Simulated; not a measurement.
# VCl2O: which magnetic order is lowest

Does VCl2O prefer parallel or opposed moments?

Calculated with an electronic-structure code; LDA; plane-wave spin-polarised DFT, collinear, default PAW files, self-consistent single point.

In doubt: warnings of the run leave room for a lower electronic state (steps 3, 5), so energies may not be the lowest and differences between runs may mislead; couplings from runs with rigid moments are approximate, which bears on exchange couplings and what follows from them.

**1. Starting point**

The structure is orthorhombic, space group Immm (No. 71). Conventional cell: a = 3.518 Å, b = 3.642 Å, c = 13.089 Å, α = 90.00°, β = 90.00°, γ = 90.00°. V has 2 O at 1.82 Å and 4 Cl at 2.42 Å nearest. Cl has 2 V at 2.42 Å nearest. Nearest to O lie 2 V at 1.82 Å. Farther neighbours and most contacts between anions are not listed.

As a file:

```cif
data_structure
_symmetry_space_group_name_H-M 'P 1'
_symmetry_Int_Tables_number 1
_cell_length_a 7.0172
_cell_length_b 7.0172
_cell_length_c 7.0172
_cell_angle_alpha 150.967
_cell_angle_beta 149.917
_cell_angle_gamma 42.299
_cell_volume 83.85
loop_
_atom_site_label
_atom_site_type_symbol
_atom_site_fract_x
_atom_site_fract_y
_atom_site_fract_z
_atom_site_occupancy
V1 V 0.50000 0.00000 0.50000 1
Cl2 Cl 0.62718 0.62718 0.00000 1
Cl3 Cl 0.37282 0.37282 0.00000 1
O4 O 0.00000 0.00000 0.00000 1
```

**2. Run 1 (ferro +)**

The density is converged from the given moments; the state reached depends on that start.

All moments start parallel, the simplest order.

File input.yaml:

```yaml
crystal:
  lattice:
    - [-1.758944, 1.82108, 6.544549]
    - [1.758944, -1.82108, 6.544549]
    - [1.758944, 1.82108, -6.544549]
  atoms:
    - { symbol: V, position: [0.5, 0.0, 0.5], spin: 2.0 }
    - { symbol: Cl, position: [0.627182, 0.627182, 0.0] }
    - { symbol: Cl, position: [0.372818, 0.372818, 0.0] }
    - { symbol: O, position: [0.0, 0.0, 0.0] }
magnetization:
  spin_polarized: true
kpoints:
  mp_grid: { grid: [12, 12, 12] }
hamiltonian:
  xc: lda
scf:
  occupations: { method: fermi_dirac, width: 0.1 }
checkpoint:
  write: ground.run
  compress: false
  write_wavefunctions: false
  write_every: 100000
```

On the command line:

```bash
$ dft run input.yaml --threads 2 --pin off --max-ram 5120MiB --backend cpu --events-out ev --progress --plain --runs-dir out
```

Numbers of over 12 decimals in the logs are rounded to 6 here.

The log of the run:

```text
basis.fft_grid_basis auto: the FFT boxes are laid along the combinations [[1, 0, 1], [0, 1, 1], [0, 0, 1]] of the cell's own vectors, 3.642, 3.518 and 7.017 Å long. The dense box has 25×24×48 points. Along the cell's own vectors, as sized, it would have 48×48×48, 3.84 times as many. Of the 8 symmetry operations that the crystal satisfies within crystal.symmetry.tolerance (time reversal apart; of a slab, those that ke [...]
Engine: dft, aarch64-unknown-linux-gnu
Pseudopotentials: kind: paw
Pseudopotential: V, paw, valence charge 13, recommended cutoff 420 eV (normal), V.paw
Pseudopotential: Cl, paw, valence charge 7, recommended cutoff 420 eV (normal), Cl.paw
Pseudopotential: O, paw, valence charge 6, recommended cutoff 420 eV (normal), O.paw
Functional definition: SPW92
  exchange = slater_x
  correlation = pw_c
Crystal: 4 atoms, lattice volume = 83.853 Å³
Basis set: ecut = 420 eV, 1639 PW (Γ), FFT grids on a1+a3, a2+a3, a3
Bands: 22, of which v1, the nominal top of the filled ones, is band 17 counted from 1 (16 counted from 0)
Symmetry: 8 space group operations
Space group: Immm (ITA 71), of the structure as read, at distance tolerance 4.4e-5 Å
Magnetic group: BNS 71.533 (UNI 631), of the structure as read, at distance tolerance 4.4e-5 Å
k-points: 280 of 1728
Non-local potential: V, projectors of the file, l = 0: 3, l = 1: 2, l = 2: 3, l = 3: 1
Non-local potential: Cl, projectors of the file, l = 0: 2, l = 1: 2, l = 2: 2
Non-local potential: O, projectors of the file, l = 0: 2, l = 1: 2, l = 2: 1
PAW form: soft (Blöchl's): semilocal exchange-correlation on the pseudo side does not see the compensation charge
PAW frozen core: V, regenerated for the run's functional, and the local potential with it (the file was generated under x = pbe(κ = 0.804, μ = 0.219515), c = pbe(β = 0.066725))
PAW frozen core: Cl, regenerated for the run's functional, and the local potential with it (the file was generated under x = pbe(κ = 0.804, μ = 0.219515), c = pbe(β = 0.066725))
PAW frozen core: O, regenerated for the run's functional, and the local potential with it (the file was generated under x = pbe(κ = 0.804, μ = 0.219515), c = pbe(β = 0.066725))
PAW one-centre angular grid: V, 590 points (default); XC on 64 Gauss nodes
PAW one-centre angular grid: Cl, 110 points (default); XC on 64 Gauss nodes
PAW one-centre angular grid: O, 110 points (default); XC on 64 Gauss nodes
Initial density: superposition of atomic densities (chi_scale 0.1, normalization cell, long waves kept (reshape's long-wave potential 0.11 eV rms))
Starting moments: Σ|m| = 2 μB on 1 of 4 sites
Initial wavefunctions: pseudopotential atomic-orbital guess
Functional: x = slater, c = lda
SCF iter   1: F=—  HF=-5508.105522 eV  |F-HF|=—  |Δ(HF+E_count)|=         —  Δρ=3.54e-2 (↑2.84e-2 ↓3.54e-2)  dr2=2.70e0  dr2_m=5.11e-1  M=0.995 μB ∫|m|=1.271 μB  β_m=0.30  ethr=3.10e-3  ⟨swp⟩=5.9  Hψ=56429  notcnv=0
Mixer restart at iter 1: flushing history
preconditioner: auto → Kerker (q_TF=auto, 2.336 Å⁻¹)  [metal: Δε(μ)=0.015 eV  Ē_g=9.202 eV  σ=0.100 eV  W_gap=0.04  n_scr=20 (ndim 8)  ℏωp=20.3 eV  f_vac=0.137  D(μ)=1.95/eV (n_scr^D=12)]
spin=Collinear: Kerker preconditioning applied to the charge; magnetization (m = ρ↑ − ρ↓) channel mixes plain (no charge-response kernel on spin).
SCF iter   2: F=—  HF=-5507.848147 eV  |F-HF|=—  |Δ(HF+E_count)|=   2.57e-1  Δρ=2.57e-2 (↑2.04e-2 ↓2.57e-2)  dr2=1.67e0  dr2_m=2.57e-1  M=0.996 μB ∫|m|=1.285 μB  β_m=0.65  ethr=3.10e-3  ⟨swp⟩=2.0  Hψ=18344  notcnv=0
SCF iter   3: F=—  HF=-5507.504621 eV  |F-HF|=—  |Δ(HF+E_count)|=   3.44e-1  Δρ=9.01e-3 (↑9.01e-3 ↓7.94e-3)  dr2=3.84e-1  dr2_m=2.08e-3  M=0.993 μB ∫|m|=1.270 μB  β_m=0.59  ethr=3.10e-3  ⟨swp⟩=2.9  Hψ=23735  notcnv=0
SCF iter   4: F=—  HF=-5507.456720 eV  |F-HF|=—  |Δ(HF+E_count)|=   4.79e-2  Δρ=3.11e-3 (↑3.11e-3 ↓2.85e-3)  dr2=9.06e-2  dr2_m=7.85e-4  M=0.995 μB ∫|m|=1.285 μB  β_m=0.79  ethr=1.16e-3  ⟨swp⟩=2.0  Hψ=19224  notcnv=0
SCF iter   5: F=—  HF=-5507.453438 eV  |F-HF|=—  |Δ(HF+E_count)|=         —  Δρ=1.62e-3 (↑1.62e-3 ↓1.55e-3)  dr2=2.08e-2  dr2_m=1.86e-5  M=0.995 μB ∫|m|=1.274 μB  β_m=0.79  ethr=2.74e-4  ⟨swp⟩=2.5  Hψ=19176  notcnv=0
Mixer restart at iter 5: flushing history
SCF iter   6: F=—  HF=-5507.452570 eV  |F-HF|=—  |Δ(HF+E_count)|=   8.68e-4  Δρ=1.20e-3 (↑1.20e-3 ↓8.83e-4)  dr2=1.08e-2  dr2_m=8.42e-5  M=0.995 μB ∫|m|=1.281 μB  β_m=0.85  ethr=6.30e-5  ⟨swp⟩=2.1  Hψ=19969  notcnv=0
SCF iter   7: F=—  HF=-5507.452295 eV  |F-HF|=—  |Δ(HF+E_count)|=   2.75e-4  Δρ=5.45e-4 (↑5.45e-4 ↓5.31e-4)  dr2=5.49e-3  dr2_m=1.00e-6  M=0.995 μB ∫|m|=1.280 μB  β_m=0.93  ethr=3.28e-5  ⟨swp⟩=2.2  Hψ=19715  notcnv=0
SCF iter   8: F=—  HF=-5507.451605 eV  |F-HF|=—  |Δ(HF+E_count)|=   6.90e-4  Δρ=1.85e-4 (↑1.70e-4 ↓1.85e-4)  dr2=5.11e-4  dr2_m=1.67e-6  M=0.995 μB ∫|m|=1.282 μB  β_m=0.96  ethr=1.66e-5  ⟨swp⟩=2.1  Hψ=16922  notcnv=0
SCF iter   9: F=—  HF=-5507.451547 eV  |F-HF|=—  |Δ(HF+E_count)|=   5.76e-5  Δρ=2.68e-4 (↑2.68e-4 ↓1.60e-4)  dr2=1.60e-4  dr2_m=2.69e-6  M=0.995 μB ∫|m|=1.281 μB  β_m=0.98  ethr=1.55e-6  ⟨swp⟩=2.0  Hψ=17772  notcnv=0
SCF iter  10: F=—  HF=-5507.451566 eV  |F-HF|=—  |Δ(HF+E_count)|=   1.91e-5  Δρ=3.64e-5 (↑3.64e-5 ↓2.66e-5)  dr2=3.14e-6  dr2_m=4.33e-8  M=0.995 μB ∫|m|=1.281 μB  β_m=0.98  ethr=4.85e-7  ⟨swp⟩=2.5  Hψ=20343  notcnv=0
SCF iter  11: F=—  HF=-5507.451567 eV  |F-HF|=—  |Δ(HF+E_count)|=   2.64e-7  Δρ=1.05e-5 (↑1.05e-5 ↓9.81e-6)  dr2=3.91e-7  dr2_m=7.48e-10  M=0.995 μB ∫|m|=1.281 μB  β_m=0.99  ethr=9.51e-9  ⟨swp⟩=2.1  Hψ=20058  notcnv=0
SCF iter  12: F=—  HF=-5507.451567 eV  |F-HF|=—  |Δ(HF+E_count)|=   1.13e-7  Δρ=4.20e-6 (↑4.20e-6 ↓3.95e-6)  dr2=3.98e-8  dr2_m=1.01e-9  M=0.995 μB ∫|m|=1.281 μB  β_m=0.95  ethr=1.19e-9  ⟨swp⟩=2.0  Hψ=19384  notcnv=0
SCF iter  13: F=-5507.451567 eV  HF=-5507.451567 eV  |F-HF|=1.62e-8  |Δ(HF+E_count)|=   1.39e-8  Δρ=2.58e-6 (↑2.58e-6 ↓2.01e-6)  dr2=2.08e-8  dr2_m=1.10e-10  M=0.995 μB ∫|m|=1.281 μB  ethr=1.21e-10  ⟨swp⟩=1.0  Hψ=35338  notcnv=0
SCF 1 converged in 13 iterations: F = -5507.451567 eV  dr2 = 2.08e-8
  greatest PAW one-centre occupation: 1.000 electrons in one spin orbital (limit 2), on the V atom at site 0 (counted from 0), in its partial waves of l = 0
SCF converged after 13 iterations
Magnetization: 0.9952 μB (16.9976 up, 16.0024 down)
Absolute magnetization: 1.2808 μB (∫|ρ↑−ρ↓|, with the PAW one-centre terms)
Spin contamination: 0.0200 ħ² per cell (⟨S²⟩ above its minimum at these occupations)
Per-site moments (μB) at R_I (Å): [(0.780504, 0.7511955), (-0.00981504, 0.998991), (-0.00981504, 0.998991), (-0.090826, 0.7511955)]
Free energy (F): -5507.451567 eV
Harris-Foulkes:  -5507.451567 eV  (|F-HF|=1.62e-8)
Internal energy: -5507.387847 eV  (E = F + TS)
E sigma→0 (E₀):  -5507.419707 eV
Entropy (-TS):   -0.063720 eV (-15.930 meV/atom)
Fermi energy:    3.580429 eV
--- Per-component energies (eV) ---
  E_band       = -399.311676
  E_kinetic    = 823.981348
  E_local      = -3437.982964  (includes V_loc(G=0)·N_el)
  E_nonlocal   = 66.020283
  E_hartree    = 1435.663440
  E_xc         = -409.905474
  E_vxc        = -496.084670  (∫ρ·V_xc dr)
  E_paw        = -2455.928277  (= ΣΔE_a)
  E_vpaw       = -226.580034  (= ΣTr[D̂ρ^β])
  E_aug_tail   = 0.002875  (compensation charges beyond the density's cutoff)
  E_ewald      = -1530.063133
  E_core_change = 0.824055  (= ΣΔE_core)
  E_smearing   = -0.063720  (= −TS)
  E_closure    = 0.000000  (closes the sum)
  Σ components = -5507.451567   (vs F -5507.451567, Δ=0.00e0)
```

Wall time 34 s (2 threads of Arm Neoverse V1, shared host); peak memory 0.9 GiB.

The column dr2 measures how far the density is from self-consistency, as an energy; F and HF (Harris–Foulkes) agree once it is small.

Site moment by atom:

```tsv
atom	site moment (μB)
V1	0.781
Cl2	-0.010
Cl3	-0.010
O4	-0.091
```

The run ends ferromagnetic, with moments up to 0.781 μB.

**3. Run 2 (antiferro q=(0,0,1/2) +−)**

Wavevectors q are in fractions of the reciprocal vectors of the first cell as typed.

Now an order with opposed moments, at the same cutoff and smearing.

The cell is doubled to 8 atoms to hold this order.

input.yaml, the sections that differ from step 2:

```yaml
crystal:
  lattice:
    - [-1.758944, 1.82108, 6.544549]
    - [1.758944, -1.82108, 6.544549]
    - [3.517888, 3.64216, -13.089098]
  atoms:
    - { symbol: V, position: [0.5, 0.0, 0.25], spin: 2.0 }
    - { symbol: V, position: [0.5, 0.0, 0.75], spin: -2.0 }
    - { symbol: Cl, position: [0.627182, 0.627182, 0.0] }
    - { symbol: Cl, position: [0.627182, 0.627182, 0.5] }
    - { symbol: Cl, position: [0.372818, 0.372818, 0.0] }
    - { symbol: Cl, position: [0.372818, 0.372818, 0.5] }
    - { symbol: O, position: [0.0, 0.0, 0.0] }
    - { symbol: O, position: [0.0, 0.0, 0.5] }
kpoints:
  mp_grid: { grid: [12, 12, 6] }
# magnetization, hamiltonian, scf, checkpoint: as in step 2
```

The log of the run:

```text
[...]
Crystal: 8 atoms, lattice volume = 167.707 Å³
Basis set: ecut = 420 eV, 3293 PW (Γ), FFT grids on a1+a2+a3, a2, −a1+a2
Bands: 43, of which v1, the nominal top of the filled ones, is band 33 counted from 1 (32 counted from 0)
Symmetry: 4 space group operations
[...]
k-points: 242 of 864
[...]
Starting moments: Σ|m| = 4 μB on 2 of 8 sites
Starting magnetic order: antiferromagnet; a translation exchanges its spin sublattices: spin-degenerate at every k-point
[...]
SCF iter   1: F=—  HF=-11016.285859 eV  |F-HF|=—  |Δ(HF+E_count)|=         —  Δρ=3.66e-2 (↑3.66e-2 ↓3.66e-2)  dr2=5.29e0  dr2_m=1.50e0  M=0.000 μB ∫|m|=2.034 μB  β_m=0.30  ethr=3.10e-3  ⟨swp⟩=7.0  Hψ=43686  notcnv=0
[...]
SCF iter  13: F=-11014.874631 eV  HF=-11014.874631 eV  |F-HF|=7.69e-10  |Δ(HF+E_count)|=   8.41e-9  Δρ=5.44e-7 (↑5.44e-7 ↓5.44e-7)  dr2=2.51e-9  dr2_m=7.53e-13  M=0.000 μB ∫|m|=1.924 μB  ethr=1.52e-10  ⟨swp⟩=1.0  Hψ=22037  notcnv=0
SCF 1 converged in 13 iterations: F = -11014.874631 eV  dr2 = 2.51e-9
[...]
WARN: an SCF from ferromagnetic starting moments (-2.00, -2.00, 0.00, 0.00, 0.00, 0.00, 0.00, 0.00 Bohr magnetons, atom by atom) was not made, by what the run has read of turns of its moments that order reads lower: the deck asks for what bars it, or types moments that do (magnetization.spin_polarized, in the input reference, names some of the keys), or the run goes by scf.lower_state_search: light, the default, which as a rule tries one only behind a close that has lost an order of both signs, or on which an open d or half-filled 4f shell of a PAW file has lost a moment that was set nearer to Hund's than to what is left; [rest of the remark cut]
SCF converged after 13 iterations
Magnetization: 0.0000 μB (33.0000 up, 33.0000 down)
Absolute magnetization: 1.9198 μB (∫|ρ↑−ρ↓|, with the PAW one-centre terms)
[...]
Per-site moments (μB) at R_I (Å): [(0.627607, 0.7511955), (-0.627607, 0.751195), (-4.344570952810215e-18, 0.998991), (1.5170499051667428e-17, 0.998991), (3.667006468116594e-17, 0.998991), (-3.8452347733642096e-17, 0.998991), (-4.788975833788655e-17, 0.751195), (4.875610592489002e-17, 0.7511955)]
Free energy (F): -11014.874631 eV
[...]
Internal energy: -11014.750634 eV  (E = F + TS)
E sigma→0 (E₀):  -11014.812632 eV
Entropy (-TS):   -0.123998 eV (-15.500 meV/atom)
Fermi energy:    3.610859 eV
[...]
```

It took 93 s on 2 threads; peak memory 1.9 GiB; 3.1 min of CPU time.

Site moment by atom:

```tsv
atom	site moment (μB)
V1	0.628
V2	-0.628
Cl3	0.000
Cl4	0.000
Cl5	0.000
Cl6	0.000
O7	0.000
O8	0.000
```

The run ends antiferromagnetic, with moments up to 0.628 μB, 3.56 meV an atom above the first run in free energy.

**4. Run 3 (antiferro q=(0,1/2,0) +−)**

A self-consistent run from these starting moments shows which magnetic state they lead to.

The cell is doubled to 8 atoms to hold this order.

This run holds the same structure in another cell (b 7.017 → 14.034 Å, c 14.034 → 7.017 Å).

input.yaml, the sections that differ from step 3:

```yaml
crystal:
  lattice:
    - [-1.758944, 1.82108, 6.544549]
    - [3.517888, -3.64216, 13.089098]
    - [1.758944, 1.82108, -6.544549]
  atoms:
    - { symbol: V, position: [0.5, 0.0, 0.5], spin: 2.0 }
    - { symbol: V, position: [0.5, 0.5, 0.5], spin: -2.0 }
    - { symbol: Cl, position: [0.627182, 0.313591, 0.0] }
    - { symbol: Cl, position: [0.627182, 0.813591, 0.0] }
    - { symbol: Cl, position: [0.372818, 0.186409, 0.0] }
    - { symbol: Cl, position: [0.372818, 0.686409, 0.0] }
    - { symbol: O, position: [0.0, 0.0, 0.0] }
    - { symbol: O, position: [0.0, 0.5, 0.0] }
kpoints:
  mp_grid: { grid: [12, 6, 12] }
# magnetization, hamiltonian, scf, checkpoint: as in step 3
```

The log of the run:

```text
[...]
Crystal: 8 atoms, lattice volume = 167.707 Å³
Basis set: ecut = 420 eV, 3269 PW (Γ), FFT grids on a1+a3, a2+2a3, a3
Bands: 43, of which v1, the nominal top of the filled ones, is band 33 counted from 1 (32 counted from 0)
[... 1 set-up line as in the run before ...]
[...]
k-points: 242 of 864
[...]
Starting moments: Σ|m| = 4 μB on 2 of 8 sites
[...]
Per-site moments (μB) at R_I (Å): [(0.699065, 0.7511955), (-0.699065, 0.7511955), (-0.000120762, 0.998991), (0.000120762, 0.998991), (0.000120762, 0.998991), (-0.000120762, 0.998991), (-0.080578, 0.7511955), (0.080578, 0.7511955)]
Free energy (F): -11014.904798 eV
[...]
Internal energy: -11014.762763 eV  (E = F + TS)
E sigma→0 (E₀):  -11014.833781 eV
Entropy (-TS):   -0.142035 eV (-17.754 meV/atom)
Fermi energy:    3.546621 eV
[...]
[key lines of the parts left out:]
SCF converged after 13 iterations
Magnetization: 0.0000 μB (33.0000 up, 33.0000 down)
```

The job ended after 88 s (2 threads; peak memory 1.9 GiB; 2.9 min of CPU time).

Site moment by atom:

```tsv
atom	site moment (μB)
V1	0.699
V2	-0.699
Cl3	0.000
Cl4	0.000
Cl5	0.000
Cl6	0.000
O7	-0.081
O8	0.081
```

The run ends antiferromagnetic, with moments up to 0.699 μB, 0.208 meV an atom below the first run in free energy.

**5. Run 4 (antiferro q=(0,1/2,1/2) +−)**

This order needs a doubled cell of 8 atoms.

This run holds the same structure in another cell (c 7.017 → 3.518 Å, α 151.0 → 75.5°, β 149.9 → 104.5°).

input.yaml, the sections that differ from step 4:

```yaml
crystal:
  lattice:
    - [-1.758944, 1.82108, 6.544549]
    - [3.517888, -3.64216, 13.089098]
    - [3.517888, 0.0, 0.0]
  atoms:
    - { symbol: V, position: [0.5, 0.75, 0.5], spin: 2.0 }
    - { symbol: V, position: [0.5, 0.25, 0.5], spin: -2.0 }
    - { symbol: Cl, position: [0.627182, 0.313591, 0.0] }
    - { symbol: Cl, position: [0.627182, 0.813591, 0.0] }
    - { symbol: Cl, position: [0.372818, 0.186409, 0.0] }
    - { symbol: Cl, position: [0.372818, 0.686409, 0.0] }
    - { symbol: O, position: [0.0, 0.0, 0.0] }
    - { symbol: O, position: [0.0, 0.5, 0.0] }
# magnetization, kpoints, hamiltonian, scf, checkpoint: as in step 4
```

The log of the run:

```text
[...]
Crystal: 8 atoms, lattice volume = 167.707 Å³
Basis set: ecut = 420 eV, 3277 PW (Γ)
Bands: 43, of which v1, the nominal top of the filled ones, is band 33 counted from 1 (32 counted from 0)
[... 1 set-up line as in the run before ...]
[...]
k-points: 242 of 864
[...]
Starting moments: Σ|m| = 4 μB on 2 of 8 sites
[...]
Per-site moments (μB) at R_I (Å): [(0.661911, 0.751195), (-0.661911, 0.7511955), (-0.00673788, 0.998991), (0.00673788, 0.998991), (-0.00673788, 0.998991), (0.00673788, 0.998991), (8.36315650509184e-18, 0.7511955), (-9.361938312139861e-18, 0.751195)]
Free energy (F): -11014.842093 eV
[...]
Internal energy: -11014.708560 eV  (E = F + TS)
E sigma→0 (E₀):  -11014.775327 eV
Entropy (-TS):   -0.133533 eV (-16.692 meV/atom)
Fermi energy:    3.657049 eV
[...]
[key lines of the parts left out:]
SCF converged after 12 iterations
Magnetization: 0.0000 μB (33.0000 up, 33.0000 down)
```

Run time: 84 s. Hardware: 2 threads; peak memory 1.9 GiB; 2.8 min of CPU time.

The run ends antiferromagnetic, with moments up to 0.662 μB, 7.63 meV an atom above the first run in free energy.

**6. Ranking**

Lowest of the starts tried; no proof of the ground state. Ranking, by row:

```tsv
typed order	final state	order kept	energy over the lowest (meV an atom)	energy (meV a magnetic atom)	largest moment (μB)	net moment (μB a cell)	atoms
antiferro q=(0,1/2,0) +-	antiferromagnetic	yes	0	0	0.699	0	8
ferro +	ferromagnetic	yes	0.208	0.832	0.781	0.995	4
antiferro q=(0,0,1/2) +-	antiferromagnetic	yes	3.771	15.08	0.628	0	8
antiferro q=(0,1/2,1/2) +-	antiferromagnetic	yes	7.838	31.35	0.662	0	8
```

**7. Do the couplings give these energies?**

Couplings from a run on the lowest state (rigid moments), the nearest shells, then any above a tenth of the largest J:

```tsv
pair	distance (Å)	mean J (meV)	range within the shell (meV)
V–V	3.52	-2.07	0
V–V	3.64	4.67	0
V–V	5.06	0.632	0
V–V	7.02	0.00849	0
V–V	7.04	-0.922	0
V–V	7.28	1.12	0
V–V	7.92	-0.0392	0
V–V	8.09	0.222	0
```

With E = −Σ J e·e over ordered pairs, summed pair by pair out to 11.35 Å, the orders cost (meV a magnetic atom):

```tsv
typed order	self-consistent	from the couplings
antiferro q=(0,1/2,0) +-	0.0	0.0
ferro +	0.8	1.3
antiferro q=(0,0,1/2) +-	15.1	13.4
antiferro q=(0,1/2,1/2) +-	31.4	24.9
```

**8. Summary of results**

```
lowest state found                : antiferromagnetic (typed antiferro q=(0,1/2,0) +−)
largest site moment in that state : 0.699 μB
net moment a cell in that state   : 0 μB
next state                        : ferromagnetic, 0.832 meV a magnetic atom higher
```

**Reading.** Of the runs that finished, the antiferromagnetic state from the start «antiferro q=(0,1/2,0) +−» lies lowest, with moments up to 0.699 μB, 0.83 meV a magnetic atom below the next, a ferromagnetic state. The two lowest states lie so close that the mesh, the functional or spin–orbit coupling could swap them. A coupling run on the lowest state with moments reads a negative rotation (-6.9 meV a cell at q = (0.08, -0.33, -0.08) of its cell, a point of a coarse mesh), so another order, collinear or not, may lie lower; for orders in the ranking the self-consistent energies outweigh this reading. The couplings rank the orders as the self-consistent runs do; the largest miss is 6.44 meV, on an order at 31.4 meV. The smearing matters: by the energies extrapolated to zero width, «ferro +» would come first. These are free energies at a smearing of 0.1 eV; extrapolated to zero width the step to the next state is -2.82 meV a magnetic atom.

What this leaves open: Only free energies at a smearing of 0.1 eV are compared; with states at the Fermi level the differences shift at zero width. Only 4 distinct end states were reached, which is no proof of the ground state: further patterns and wavevectors are not in the ranking. The cell is a computed entry of a database, at its computed volume; whether it is the phase that this substance takes at low temperature was not checked, so the results belong to this structure alone. This state has no gap, for one spin at least. Whether the real crystal is a metal was not checked: correlation or a distortion that this level or cell lacks can open a gap in such compounds.

[Logs and program files are shortened in this print: banners, set-up blocks, solver, clock and traceback lines can be left out without a mark of their own.]

[Logs are printed without paths, hosts, clocks, repeated set-up lines and the standing remarks that a program may print on its own settings, such as how far it seeks lower states.]

[Hosts, paths, dates, database ids (printed as entryN), source tags and the programs' standing remarks are cut or masked in the printed files.]

[Where a cell is said to come from a database of computed structures, the database is the Materials Project.]
